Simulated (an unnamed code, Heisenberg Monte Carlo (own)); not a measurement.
# CaMn2Bi2: checking a spin model with pencil and paper

Task: from a short table of exchange couplings for CaMn2Bi2, derive the molecular field and what follows from it.

Calculated with the unnamed code; PBE; plane-wave spin-polarised DFT, collinear, default PAW files, exchange couplings from one run's states.

Experimental background.

For CaMn2Bi2, trigonal La2O3-type (flux-grown crystal), “Pressure-Induced Large Volume Collapse, Plane-to-Chain, Insulator to Metal Transition in CaMn2Bi2” (2019, arxiv:1907.07203) gives, by resistivity kink: ordering temperature (Neel temperature, low-pressure phase) about 150 K [from resistivity kink in the low-pressure phase; TN rises with pressure].

In doubt: warnings of the run leave room for a lower electronic state (unnamed code), so energies may not be the lowest and differences between runs may mislead.

## 1. Set-up

The structure is trigonal, space group P-3m1 (No. 164). The conventional cell has a = 4.626 Å, b = 4.626 Å, c = 7.729 Å, α = 90.00°, β = 90.00°, γ = 120.00°. Nearest to Ca lie 6 Bi at 3.29 Å. Mn has 4 Bi at 2.86 to 2.87 Å nearest. Nearest to Bi lie 4 Mn at 2.86 to 2.87 Å and 3 Ca at 3.29 Å. Farther neighbours are not listed.

As a file:

```cif
data_structure
_symmetry_space_group_name_H-M 'P 1'
_symmetry_Int_Tables_number 1
_cell_length_a 4.6264
_cell_length_b 4.6264
_cell_length_c 7.7288
_cell_angle_alpha 90.000
_cell_angle_beta 90.000
_cell_angle_gamma 120.000
_cell_volume 143.26
loop_
_atom_site_label
_atom_site_type_symbol
_atom_site_fract_x
_atom_site_fract_y
_atom_site_fract_z
_atom_site_occupancy
Ca1 Ca 0.00000 0.00000 0.00000 1
Mn2 Mn 0.66667 0.33333 0.62074 1
Mn3 Mn 0.33333 0.66667 0.37927 1
Bi4 Bi 0.66667 0.33333 0.24881 1
Bi5 Bi 0.33333 0.66667 0.75119 1
```

## 2. The couplings

Contents of input.yaml:

```yaml
crystal:
  lattice:
    - [4.6263818529, 0.0, 0.0]
    - [-2.3131909265, 4.0065642123, 0.0]
    - [0.0, 0.0, 7.728792]
  atoms:
    - { symbol: Ca, position: [0.0, 0.0, 0.0] }
    - { symbol: Mn, position: [0.66666667, 0.33333333, 0.620735], spin: 4.1 }
    - { symbol: Mn, position: [0.33333333, 0.66666667, 0.379265], spin: -4.1 }
    - { symbol: Bi, position: [0.66666667, 0.33333333, 0.248809] }
    - { symbol: Bi, position: [0.33333333, 0.66666667, 0.751191] }
magnetization:
  spin_polarized: true
kpoints:
  mp_grid: { grid: [12, 12, 6] }
  band_path:
    path:
      - [0.0, 0.0, 0.0]
      - [0.5, 0.0, 0.0]
      - [0.3333333333, 0.3333333333, 0.0]
      - [0.0, 0.0, 0.0]
      - [0.0, 0.0, 0.5]
      - [0.5, 0.0, 0.5]
      - [0.3333333333, 0.3333333333, 0.5]
    npoints: 11
hamiltonian:
  xc: pbe
scf:
  occupations: { method: fermi_dirac, width: 0.15 }
  lower_state_search: "off"
output:
  write_bands: true
  eigenstates:
    nscf_kmesh: { grid: [12, 12, 6] }
    top_band: c52
    exchange_couplings: { magnetic: [{ species: Mn }] }
checkpoint:
  read: ground.run
```

The run is started by

```
$ dft run input.yaml --threads 4 --pin off --max-ram 8192MiB --backend cpu --events-out ev --progress --plain --runs-dir out
```

Numbers of over 12 decimals in the logs are rounded to 6 here.

Log:

```text
[...]
k-point 0 ↑: bands = [... 31 lower, 7.8013, 8.7968, 9.3932, 9.3932, 9.9576, 10.0164, 10.0164, 10.6193, ... 9 higher]
  k-point 1 ↑: bands = [... 31 lower, 7.8301, 8.4034, 9.3399, 9.3399, 10.0482, 10.0482, 10.0717, 10.7921, ... 9 higher]
  k-point 2 ↑: bands = [... 31 lower, 7.8918, 7.8918, 9.2355, 9.2355, 10.1140, 10.1140, 10.2304, 10.8990, ... 9 higher]
  k-point 99 ↓: bands = [... 31 lower, 6.6569, 6.9966, 7.9395, 7.9918, 9.7740, 9.7944, 10.1154, 10.2944, ... 9 higher]
[key lines of the parts left out:]
SCF converged after 3 iterations
Magnetization: 0.0000 μB (35.0000 up, 35.0000 down)
Free energy (F): -34407.960856 eV
Fermi energy:    9.226625 eV
```

It took 31 min on 4 threads of Arm Neoverse V2, shared host; peak memory 4.7 GiB; 2 h of CPU time.

This run about the antiferromagnetic state, at constrained moments, gave the couplings below. The convention is E = −Σ J_ij e_i·e_j over ordered pairs of unit vectors, so every pair counts twice and J > 0 favours parallel moments. The Mn atoms that carry the moments see the same couplings, so one of them stands for all; s is +1 for neighbours whose moment is parallel in this state and −1 for opposed ones.

| distance (Å) | neighbours z | s | J (meV) |
| --- | --- | --- | --- |
| 3.26 | 3 | -1 | -28.5 |
| 4.63 | 6 | +1 | -5.1 |
| 5.66 | 3 | -1 | -0.713 |
| 6.44 | 3 | -1 | -0.335 |
| 7.31 | 6 | -1 | 0.667 |
| 7.73 | 2 | +1 | -0.428 |
| 7.93 | 3 | -1 | -1.27 |
| 8.01 | 6 | +1 | 0.372 |
| 9.01 | 12 | +1 | -0.156 |
| 9.18 | 6 | -1 | -0.137 |
| 9.25 | 6 | +1 | 0.26 |

Shells beyond 9.25 Å are left out: from this cut on the running sum stays, over the next shells, within 2.5 % of the sum out to 11.8 Å, so closeness to the program's value is partly built in; the exercise shows the formula.

## 3. The molecular field

Replace the neighbours of one spin by their thermal mean, ⟨e_j⟩ = s_j m ẑ. Since each pair enters the energy twice, the spin feels E = −h e_z with h = 2 J₀ m and J₀ = Σ z s J. A classical unit vector in this field has m = L(h/k_BT), and the Langevin function starts as L(x) ≈ x/3. A solution with m ≠ 0 first appears where 2 J₀/(3 k_BT) = 1.

| distance (Å) | z × s × J | term (meV) | running J₀ (meV) | 2 J₀/3k_B (K) |
| --- | --- | --- | --- | --- |
| 3.26 | 3 × (-1) × (-28.5) | 85.5 | 85.5 | 661 |
| 4.63 | 6 × (+1) × (-5.1) | -30.6 | 54.9 | 425 |
| 5.66 | 3 × (-1) × (-0.713) | 2.14 | 57.0 | 441 |
| 6.44 | 3 × (-1) × (-0.335) | 1.01 | 58.0 | 449 |
| 7.31 | 6 × (-1) × (0.667) | -4.00 | 54.0 | 418 |
| 7.73 | 2 × (+1) × (-0.428) | -0.856 | 53.2 | 411 |
| 7.93 | 3 × (-1) × (-1.27) | 3.81 | 57.0 | 441 |
| 8.01 | 6 × (+1) × (0.372) | 2.23 | 59.2 | 458 |
| 9.01 | 12 × (+1) × (-0.156) | -1.87 | 57.4 | 444 |
| 9.18 | 6 × (-1) × (-0.137) | 0.822 | 58.2 | 450 |
| 9.25 | 6 × (+1) × (0.26) | 1.56 | 59.7 | 462 |

With k_B = 0.08617 meV/K: T = 2 × 59.74 / (3 × 0.08617) = 462 K. The program, summing all shells, gives 466 K.

## 4. A check against total energies

The energy of a collinear order is −Σ z s J a spin, with the signs s of that order. Summed by program over every pair out to 11.8 Å, against the free energies of self-consistent runs at a smearing of 0.15 eV (meV a magnetic atom, above «antiferro +−»; q in fractions of the reciprocal vectors of the smallest cell):

| typed order | from the couplings | self-consistent | largest moment (μB) |
| --- | --- | --- | --- |
| antiferro q=(0,0,1/2) +−−+ | 6.57 | 6.47 | 4.09 |
| antiferro q=(0,1/2,0) +−−+ | 27.1 | 34.9 | 4.07 |
| antiferro q=(0,1/2,0) +−+− | 71.0 | 90.1 | 4.08 |
| antiferro q=(0,0,1/2) +−+− | 161 | 189 | 4.09 |
| ferro ++ | 178 | 199 | 4.10 |

## 5. Summary of results

| Property | Result |
| --- | --- |
| J₀ from the table | 59.7 meV |
| mean-field temperature by hand | 462 K |
| mean-field temperature of the program | 466 K |

The table gives J₀ = 59.7 meV and a mean-field temperature of 462 K, 0.81 % from the program's value. Summed by distance, the neighbours at 3.26 Å support the order most, with 85.5 meV. The negative terms, 4 of 11, work against the order and lower J₀ by 37.3 meV together. The couplings miss the energies of the other orders by up to 22 %; leaving out the last 1 Å of pairs moves the sums by up to 2.13 meV. Fluctuations lower the estimate: 123 K by Tyablikov, 133 K by Monte Carlo (own code), smoothed heat-capacity peak and 144 K by its susceptibility peak, against 466 K in mean field.

What this leaves open: The temperatures are classical; quantum spins would order higher, so which level comes nearest to experiment can rest on a cancellation. On simple test lattices, Monte Carlo cells of this size put the heat-capacity peak about 5 % under the transition. This exercise is set only for crystals whose listed pairs give the program's mean-field value within 4 %, so that agreement is no test of the method. Temperatures are for classical spins of fixed length. The cell is a computed entry of a database, at its computed volume; whether it is the phase that this substance takes at low temperature was not checked, so the results belong to this structure alone. The program's own search for lower states was off in the run that this rests on.

Computed beside measured:

| quantity | measured | mean field, by hand | Tyablikov | Monte Carlo (own code), smoothed heat-capacity peak | its susceptibility peak |
| --- | --- | --- | --- | --- | --- |
| ordering temperature (K) | 150 | 462 (+208.1 %) | 123 (-18.2 %) | 133 (-11.0 %) | 144 (-4.1 %) |

Measured values from arxiv:1907.07203 (2019).

How well it matches: For the ordering temperature, of the levels listed nearest comes its susceptibility peak (-4.1 %, good agreement) and farthest mean field, by hand (+208.1 %, a clear miss). No cell relaxation is part of this session.

[Logs and program files are shortened in this print: banners, set-up blocks, solver, clock and traceback lines can be left out without a mark of their own.]

[Logs are printed without paths, hosts, clocks, repeated set-up lines and the standing remarks that a program may print on its own settings, such as how far it seeks lower states.]

[Hosts, paths, dates, database ids (printed as entryN), source tags and the programs' standing remarks are cut or masked in the printed files.]

[Where a cell is said to come from a database of computed structures, the database is the Materials Project.]
